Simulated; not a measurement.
# YbP (Fm-3m): electron–phonon coupling and resistivity

Aim: how strongly do electrons couple to phonons in YbP (Fm-3m), and what resistivity does that give?

Main program and level: unnamed code; DFT PBEsol, scalar-relativistic, plane waves, PAW; PAW set soft_1.

The experiments to compare with:

“Thermal Properties of Heavy Fermion Compound YbP” (2001, arxiv:cond-mat/0107085) reports for YbP, by adiabatic heat pulse calorimetry (stoichiometric single crystal, nuclear part subtracted): Sommerfeld coefficient γ (electronic specific heat coefficient in the antiferromagnetic state) 120 mJ/(mol K²).

### 1. The starting structure

It takes space group Fm-3m (No. 225, cubic). Conventional cell: a = 5.551 Å, b = 5.551 Å, c = 5.551 Å, α = 90.00°, β = 90.00°, γ = 90.00°. Nearest to Yb lie 6 P at 2.78 Å. Nearest to P lie 6 Yb at 2.78 Å. Farther neighbours are not listed.

### 2. Relaxing cell and atoms

Lattice constant and positions set the bands and the force constants, so the cell is relaxed first.

The input, input.yaml:

```yaml
crystal:
  lattice:
    - [0.0, 2.77575, 2.77575]
    - [2.77575, 0.0, 2.77575]
    - [2.77575, 2.77575, 0.0]
  atoms:
    - { symbol: Yb, position: [0.5, 0.5, 0.5] }
    - { symbol: P, position: [0.0, 0.0, 0.0] }
kpoints:
  mp_grid: { grid: [10, 10, 10] }
hamiltonian:
  xc: pbesol
  pseudopotentials: { kind: paw, paw: { folder: soft_1 }, xc_functional: pbe }
scf:
  occupations: { method: gaussian, width: 0.1 }
output:
  forces: true
  stress: true
  eigenvalues: true
relax:
  adjacent_minimum: "off"
  f_tol: 0.005
  max_steps: 80
  cell: { stress_tol: 0.05 }
```

Command:

```
dft run input.yaml --threads 4 --pin off --max-ram 12288MiB --backend cpu --events-out ev --progress --plain --runs-dir out
```

Numbers of over 12 decimals in the logs are rounded to 6 here.

The program printed:

```text
Engine: dft, aarch64-unknown-linux-gnu
Pseudopotentials: kind: paw
Pseudopotential: Yb, paw, valence charge 24, recommended cutoff 420 eV (normal), soft_1/Yb.paw
Pseudopotential: P, paw, valence charge 5, recommended cutoff 420 eV (normal), soft_1/P.paw
Functional definition: PBEsol
  exchange = pbesol_x
  correlation = pbesol_c
Crystal: 2 atoms, lattice volume = 42.773 Å³
Basis set: ecut = 420 eV, 869 PW (Γ), exchange–correlation on 54×54×54 points (8 copies of the dense FFT grid, shifted against one another)
Bands: 19, of which v1, the nominal top of the filled ones, is band 15 counted from 1 (14 counted from 0)
Symmetry: 48 space group operations
Space group: Fm-3m (ITA 225), of the structure as read, at distance tolerance 3.5e-5 Å
k-points: 47 of 1000
Non-local potential: Yb, projectors of the file, l = 0: 3, l = 1: 2, l = 2: 2, l = 3: 3
Non-local potential: P, projectors of the file, l = 0: 2, l = 1: 2, l = 2: 1
PAW form: soft (Blöchl's): semilocal exchange-correlation on the pseudo side does not see the compensation charge
PAW frozen core: Yb, regenerated for the run's functional, and the local potential with it (the file was generated under x = pbe(κ = 0.804, μ = 0.219515), c = pbe(β = 0.066725))
PAW frozen core: P, regenerated for the run's functional, and the local potential with it (the file was generated under x = pbe(κ = 0.804, μ = 0.219515), c = pbe(β = 0.066725))
PAW one-centre angular grid: Yb, 590 points (default); XC on 64 Gauss nodes
PAW one-centre angular grid: P, 110 points (default); XC on 64 Gauss nodes
Initial density: superposition of atomic densities (chi_scale 0.1, normalization cell)
Initial wavefunctions: pseudopotential atomic-orbital guess
Functional: x = pbesol(κ = 0.804, μ = 0.123457), c = pbesol(β = 0.046)
SCF iter   1: F=—  HF=-14420.339664 eV  |F-HF|=—  |Δ(HF+E_count)|=         —  Δρ=1.52e-1  dr2=9.04e0  ethr=3.10e-3  ⟨swp⟩=6.9  Hψ=5451  notcnv=0
preconditioner: auto → Kerker (q_TF=auto, 2.557 Å⁻¹)  [metal: Δε(μ)=0.011 eV  Ē_g=10.389 eV  σ=0.100 eV  W_gap=0.06  n_scr=14 (ndim 8)  ℏωp=29.5 eV  f_vac=0.000  D(μ)=13.45/eV (n_scr^D=330)]
SCF iter   2: F=—  HF=-14419.543636 eV  |F-HF|=—  |Δ(HF+E_count)|=   7.96e-1  Δρ=7.07e-2  dr2=2.17e0  ethr=3.10e-3  ⟨swp⟩=3.3  Hψ=2008  notcnv=0  defer=1
SCF iter   3: F=—  HF=-14419.307477 eV  |F-HF|=—  |Δ(HF+E_count)|=   2.36e-1  Δρ=6.57e-3  dr2=9.97e-3  ethr=3.10e-3  ⟨swp⟩=3.0  Hψ=1674  notcnv=0  defer=3
SCF iter   4: F=—  HF=-14419.316721 eV  |F-HF|=—  |Δ(HF+E_count)|=   9.24e-3  Δρ=3.04e-3  dr2=3.93e-3  ethr=3.44e-5  ⟨swp⟩=3.0  Hψ=2076  notcnv=0  defer=3
SCF iter   5: F=—  HF=-14419.319849 eV  |F-HF|=—  |Δ(HF+E_count)|=   3.13e-3  Δρ=3.95e-3  dr2=5.57e-3  ethr=1.36e-5  ⟨swp⟩=2.0  Hψ=1598  notcnv=0  defer=3
SCF iter   6: F=—  HF=-14419.319588 eV  |F-HF|=—  |Δ(HF+E_count)|=   2.61e-4  Δρ=2.51e-3  dr2=2.36e-3  ethr=1.36e-5  ⟨swp⟩=1.0  Hψ=890  notcnv=0  defer=3
SCF iter   7: F=—  HF=-14419.319196 eV  |F-HF|=—  |Δ(HF+E_count)|=   3.92e-4  Δρ=5.01e-4  dr2=9.60e-5  ethr=8.14e-6  ⟨swp⟩=2.0  Hψ=1226  notcnv=0  defer=3
SCF iter   8: F=—  HF=-14419.319186 eV  |F-HF|=—  |Δ(HF+E_count)|=   9.47e-6  Δρ=1.32e-4  dr2=5.73e-6  ethr=3.31e-7  ⟨swp⟩=2.0  Hψ=1488  notcnv=0  defer=3
SCF iter   9: F=—  HF=-14419.319193 eV  |F-HF|=—  |Δ(HF+E_count)|=   7.08e-6  Δρ=4.94e-5  dr2=7.97e-7  ethr=1.98e-8  ⟨swp⟩=2.1  Hψ=1421  notcnv=0  defer=3
SCF iter  10: F=—  HF=-14419.319193 eV  |F-HF|=—  |Δ(HF+E_count)|=   9.24e-8  Δρ=8.29e-6  dr2=2.44e-8  ethr=3.45e-10  ⟨swp⟩=6.9  Hψ=5941  notcnv=0
SCF iter  11: F=-14419.319193 eV  HF=-14419.319193 eV  |F-HF|=2.48e-9  |Δ(HF+E_count)|=   2.20e-8  Δρ=1.89e-6  dr2=2.03e-9  ethr=8.41e-11  ⟨swp⟩=5.9  Hψ=4022  notcnv=0
SCF 1 converged in 11 iterations: F = -14419.319193 eV  dr2 = 2.03e-9
  greatest PAW one-centre occupation: 0.997 electrons in one spin orbital (limit 2), on the Yb atom at site 0 (counted from 0), in its partial waves of l = 0
relax step   1: F+E_penalty+E_count = -14419.31919308 eV  Δ(F+E_penalty+E_count) = +0.000e0 eV  max|allowed force component| = 1.388e-28 eV/Å  Δτ_max = 0.0000 Å  P = -1.357 GPa  Ω = 42.773 Å³  (11 SCF iters, dr2 threshold 1.00e-7 eV, accepted)
Crystal: 2 atoms, lattice volume = 41.444 Å³
Initial density: handed on by an earlier stage of this run
Initial wavefunctions: those handed on with the density
iter 1 solved again at ethr=2.93e-4 eV; its pass at ethr=3.10e-3 eV (dr2=8.49e-2 eV) is discarded
SCF iter   1: F=—  HF=-14419.329300 eV  |F-HF|=—  |Δ(HF+E_count)|=         —  Δρ=1.63e-2  dr2=8.59e-2  ethr=2.93e-4  ⟨swp⟩=1.7  Hψ=6169  notcnv=0
preconditioner: auto → Kerker (q_TF=auto, 2.571 Å⁻¹)  [metal: Δε(μ)=0.050 eV  Ē_g=10.937 eV  σ=0.100 eV  W_gap=0.27  n_scr=14 (ndim 8)  ℏωp=30.0 eV  f_vac=0.000  D(μ)=3.64/eV (n_scr^D=58)]
SCF iter   2: F=—  HF=-14419.323257 eV  |F-HF|=—  |Δ(HF+E_count)|=   6.04e-3  Δρ=7.34e-3  dr2=1.83e-2  ethr=2.93e-4  ⟨swp⟩=1.4  Hψ=976  notcnv=0
SCF iter   3: F=—  HF=-14419.321771 eV  |F-HF|=—  |Δ(HF+E_count)|=   1.49e-3  Δρ=2.79e-3  dr2=3.03e-3  ethr=6.30e-5  ⟨swp⟩=1.4  Hψ=1030  notcnv=0
SCF iter   4: F=—  HF=-14419.321567 eV  |F-HF|=—  |Δ(HF+E_count)|=   2.04e-4  Δρ=2.17e-4  dr2=1.14e-5  ethr=1.05e-5  ⟨swp⟩=1.9  Hψ=1299  notcnv=0
SCF iter   5: F=—  HF=-14419.321605 eV  |F-HF|=—  |Δ(HF+E_count)|=   3.77e-5  Δρ=7.67e-5  dr2=2.95e-6  ethr=3.94e-8  ⟨swp⟩=3.0  Hψ=1927  notcnv=0
SCF iter   6: F=—  HF=-14419.321603 eV  |F-HF|=—  |Δ(HF+E_count)|=   2.20e-6  Δρ=1.78e-5  dr2=1.21e-7  ethr=6.90e-10  ⟨swp⟩=7.9  Hψ=6735  notcnv=0
SCF iter   7: F=-14419.321603 eV  HF=-14419.321603 eV  |F-HF|=4.67e-8  |Δ(HF+E_count)|=   4.59e-8  Δρ=4.74e-6  dr2=6.22e-9  ethr=4.18e-10  ⟨swp⟩=6.2  Hψ=4382  notcnv=0
SCF 2 converged in 7 iterations: F = -14419.321603 eV  dr2 = 6.22e-9
relax step   2: F+E_penalty+E_count = -14419.32160268 eV  Δ(F+E_penalty+E_count) = -2.410e-3 eV  max|allowed force component| = 1.085e-29 eV/Å  Δτ_max = 0.0000 Å  P = +0.910 GPa  Ω = 41.444 Å³  energy of the carried Pulay correction = +3.098e-4 eV  (7 SCF iters, dr2 threshold 2.00e-7 eV, accepted)
Crystal: 2 atoms, lattice volume = 41.967 Å³
iter 1 solved again at ethr=5.92e-5 eV; its pass at ethr=3.10e-3 eV (dr2=1.72e-2 eV) is discarded
SCF iter   1: F=—  HF=-14419.324208 eV  |F-HF|=—  |Δ(HF+E_count)|=         —  Δρ=6.69e-3  dr2=1.47e-2  ethr=5.92e-5  ⟨swp⟩=2.0  Hψ=5406  notcnv=0
preconditioner: auto → Kerker (q_TF=auto, 2.565 Å⁻¹)  [metal: Δε(μ)=0.043 eV  Ē_g=11.004 eV  σ=0.100 eV  W_gap=0.24  n_scr=14 (ndim 8)  ℏωp=29.8 eV  f_vac=0.000  D(μ)=2.92/eV (n_scr^D=26)]
SCF iter   2: F=—  HF=-14419.323184 eV  |F-HF|=—  |Δ(HF+E_count)|=   1.02e-3  Δρ=2.99e-3  dr2=3.11e-3  ethr=5.08e-5  ⟨swp⟩=1.0  Hψ=896  notcnv=0
SCF iter   3: F=—  HF=-14419.322907 eV  |F-HF|=—  |Δ(HF+E_count)|=   2.76e-4  Δρ=7.85e-4  dr2=2.69e-4  ethr=1.07e-5  ⟨swp⟩=1.4  Hψ=1053  notcnv=0
SCF iter   4: F=—  HF=-14419.322897 eV  |F-HF|=—  |Δ(HF+E_count)|=   1.01e-5  Δρ=9.87e-5  dr2=2.12e-6  ethr=9.29e-7  ⟨swp⟩=2.5  Hψ=1544  notcnv=0
SCF iter   5: F=—  HF=-14419.322908 eV  |F-HF|=—  |Δ(HF+E_count)|=   1.05e-5  Δρ=4.92e-5  dr2=1.18e-6  ethr=7.32e-9  ⟨swp⟩=2.7  Hψ=1652  notcnv=0
SCF iter   6: F=-14419.322908 eV  HF=-14419.322908 eV  |F-HF|=7.21e-8  |Δ(HF+E_count)|=   2.61e-7  Δρ=5.11e-6  dr2=1.24e-8  ethr=6.90e-10  ⟨swp⟩=6.1  Hψ=5802  notcnv=0
SCF 3 converged in 6 iterations: F = -14419.322908 eV  dr2 = 1.24e-8
relax step   3: F+E_penalty+E_count = -14419.32290757 eV  Δ(F+E_penalty+E_count) = -1.305e-3 eV  max|allowed force component| = 4.228e-30 eV/Å  Δτ_max = 0.0000 Å  P = -0.027 GPa  Ω = 41.967 Å³  energy of the carried Pulay correction = +1.866e-4 eV  (6 SCF iters, dr2 threshold 2.00e-7 eV, accepted)
Initial wavefunctions: pseudopotential atomic-orbital guess (no wavefunctions were taken with the density)
iter 1 solved again at ethr=6.73e-8 eV; its pass at ethr=3.10e-3 eV (dr2=1.95e-5 eV) is discarded
SCF iter   1: F=—  HF=-14419.322697 eV  |F-HF|=—  |Δ(HF+E_count)|=         —  Δρ=1.70e-5  dr2=2.98e-8  ethr=6.73e-8  ⟨swp⟩=5.4  Hψ=9152  notcnv=0
preconditioner: auto → Kerker (q_TF=auto, 2.565 Å⁻¹)  [metal: Δε(μ)=0.044 eV  Ē_g=10.975 eV  σ=0.100 eV  W_gap=0.24  n_scr=14 (ndim 8)  ℏωp=29.8 eV  f_vac=0.000  D(μ)=3.12/eV (n_scr^D=26)]
SCF iter   2: F=—  HF=-14419.322703 eV  |F-HF|=—  |Δ(HF+E_count)|=   6.37e-6  Δρ=9.88e-6  dr2=1.43e-8  ethr=1.03e-10  ⟨swp⟩=3.4  Hψ=2204  notcnv=0
SCF iter   3: F=—  HF=-14419.322703 eV  |F-HF|=—  |Δ(HF+E_count)|=   8.04e-9  Δρ=1.58e-6  dr2=6.93e-10  ethr=4.92e-11  ⟨swp⟩=2.1  Hψ=1399  notcnv=0
SCF iter   4: F=—  HF=-14419.322703 eV  |F-HF|=—  |Δ(HF+E_count)|=  5.82e-10  Δρ=8.09e-7  dr2=3.70e-10  ethr=2.39e-12  ⟨swp⟩=2.3  Hψ=1582  notcnv=0
SCF iter   5: F=—  HF=-14419.322703 eV  |F-HF|=—  |Δ(HF+E_count)|=  5.09e-11  Δρ=9.39e-8  dr2=3.79e-12  ethr=1.28e-12  ⟨swp⟩=2.0  Hψ=1565  notcnv=0
SCF iter   6: F=-14419.322703 eV  HF=-14419.322703 eV  |F-HF|=0.00e0  |Δ(HF+E_count)|=  1.27e-11  Δρ=4.91e-8  dr2=2.34e-13  ethr=1.00e-12  ⟨swp⟩=8.9  Hψ=5836  notcnv=0
SCF 4 converged in 6 iterations: F = -14419.322703 eV  dr2 = 2.34e-13
relax step   4: F+E_penalty+E_count = -14419.32270346 eV  Δ(F+E_penalty+E_count) = +2.041e-4 eV  max|allowed force component| = 1.050e-29 eV/Å  Δτ_max = 0.0000 Å  P = -0.023 GPa  Ω = 41.967 Å³  stress off target by 2.31e-2 GPa  SCF on the basis re-selected at this cell (its energy is not comparable with the rows above)  (6 SCF iters)
basis re-selected at this cell: Δ(F+E_penalty+E_count) = +2.041e-4 eV, ΔP = +0.003 GPa vs the last step (what re-selecting the basis moved, of the pressure what is left beyond the Pulay correction that the steps carried, after the strain that the cell walked since its last selection, with what the two solves' SCF thresholds leave and, on support functions, any second-order correction that the steps lacked; it is no m [...]
SCF converged after 6 iterations
Free energy (F): -14419.322703 eV
Harris-Foulkes:  -14419.322703 eV  (|F-HF|=0.00e0)
Internal energy: -14419.307092 eV  (E = F + TS)
E sigma→0 (E₀):  -14419.314898 eV
Entropy (-TS):   -0.015612 eV (-7.806 meV/atom)
Fermi energy:    11.395789 eV
--- Per-component energies (eV) ---
  E_band       = 57.193075
  E_kinetic    = 424.295768
  E_local      = -6537.048956  (includes V_loc(G=0)·N_el)
  E_nonlocal   = 961.595146
  E_hartree    = 2834.444245
  E_xc         = -237.473012
  E_vxc        = -255.026222  (∫ρ·V_xc dr)
  E_paw        = -7928.568562  (= ΣΔE_a)
  E_vpaw       = -205.511181  (= ΣTr[D̂ρ^β])
  E_aug_tail   = 0.000010  (compensation charges beyond the density's cutoff)
  E_ewald      = -3937.725044
  E_core_change = 1.173314  (= ΣΔE_core)
  E_smearing   = -0.015612  (= −TS)
  E_closure    = -0.000000  (closes the sum)
  Σ components = -14419.322703   (vs F -14419.322703, Δ=0.00e0)
--- Forces (eV/Å), atoms counted from 1 ---
  atom   1  Yb     0.00000000    -0.00000000    -0.00000000
  atom   2  P      0.00000000    -0.00000000    -0.00000000
  max |Σ_I F_I| component: 2.11e-29 eV/Å
--- Stress (GPa, compression-positive) ---
       -0.023091      -0.000000      -0.000000
       -0.000000      -0.023091      -0.000000
       -0.000000      -0.000000      -0.023091
  P = ⅓ Tr σ = -0.0231 GPa (-0.231 kbar)
--- Band table (eV; the first three rows and the last of 47) ---
  k-point 0: bands = [... 11 lower, 11.0730, 12.9348, 12.9348, 12.9348, 14.1430, 14.1430, 14.1430, 15.1128]
  k-point 1: bands = [... 11 lower, 11.0733, 12.1224, 12.4160, 12.4160, 14.4112, 14.4112, 14.4714, 15.7884]
  k-point 2: bands = [... 11 lower, 11.0741, 11.3176, 11.6892, 11.6892, 14.7409, 14.9966, 14.9966, 17.1885]
  k-point 46: bands = [... 11 lower, 11.0111, 11.0238, 11.1066, 11.1965, 14.8016, 16.3373, 16.6823, 18.6610]
--- Relaxed structure (3 steps of the walk, 3 accepted, 1 SCFs on fresh bases) ---
  F+E_penalty+E_count = -14419.32270346 eV   max|allowed force component| = 1.050e-29 eV/Å   (the final SCF, on the basis selected at the relaxed cell)
  cell:  # Å, volume = 41.9674 Å³
    - [0, 2.758209, 2.758209]
    - [2.758209, 0, 2.758209]
    - [2.758209, 2.758209, 0]
  atoms:
    - { symbol: Yb, position: [0.5, 0.5, 0.5] }
    - { symbol: P, position: [0, 0, 0] }
```

Run time: 3.9 s. Hardware: 4 threads of Arm Neoverse V1, shared host; peak memory 0.48 GiB.

The steps of the relaxation:

```tsv
step	energy less that of the first step (eV)	largest force component (eV/Å)	pressure (GPa)	volume (Å³)
1	0.0000	0.0000	-1.36	42.77
2	-0.0024	0.0000	0.91	41.44
3	-0.0037	0.0000	-0.03	41.97
4*	-0.0035	0.0000	-0.02	41.97
```

Relaxation steps marked * repeat the geometry before them on a plane-wave basis chosen anew for their cell, so energy and pressure can jump there.

The run keeps the 48 symmetry operations that it works with, so distortions that break them were not tested.

```tsv
conventional cell, symmetrised	before	after	change
a (Å)	5.551	5.516	-0.6 %
b (Å)	5.551	5.516	-0.6 %
c (Å)	5.551	5.516	-0.6 %
volume (Å³/atom)	21.39	20.98	-1.9 %
```

Final coordinates:

```
Yb P
1.0
     0.00000    2.75821    2.75821
     2.75821    0.00000    2.75821
     2.75821    2.75821    0.00000
Yb P
1 1
Direct
  0.50000 0.50000 0.50000
  0.00000 0.00000 0.00000
```

Numbers from this step:

```yaml
pressure: -0.02309 GPa
volume_per_atom: 20.98 Å³/atom
metallic_on_mesh: yes
gap_on_the_k_mesh: 0 eV
```

The largest force is now zero by symmetry and the largest stress component 0.023 GPa, small enough for phonons.

(Part 1 of 3 ends here.)

[Logs are printed without paths, hosts, clocks, repeated set-up lines and the standing remarks that a program may print on its own settings, such as how far it seeks lower states.]

[Hosts, paths, dates, database ids (printed as entryN), source tags and the programs' standing remarks are cut or masked in the printed files.]
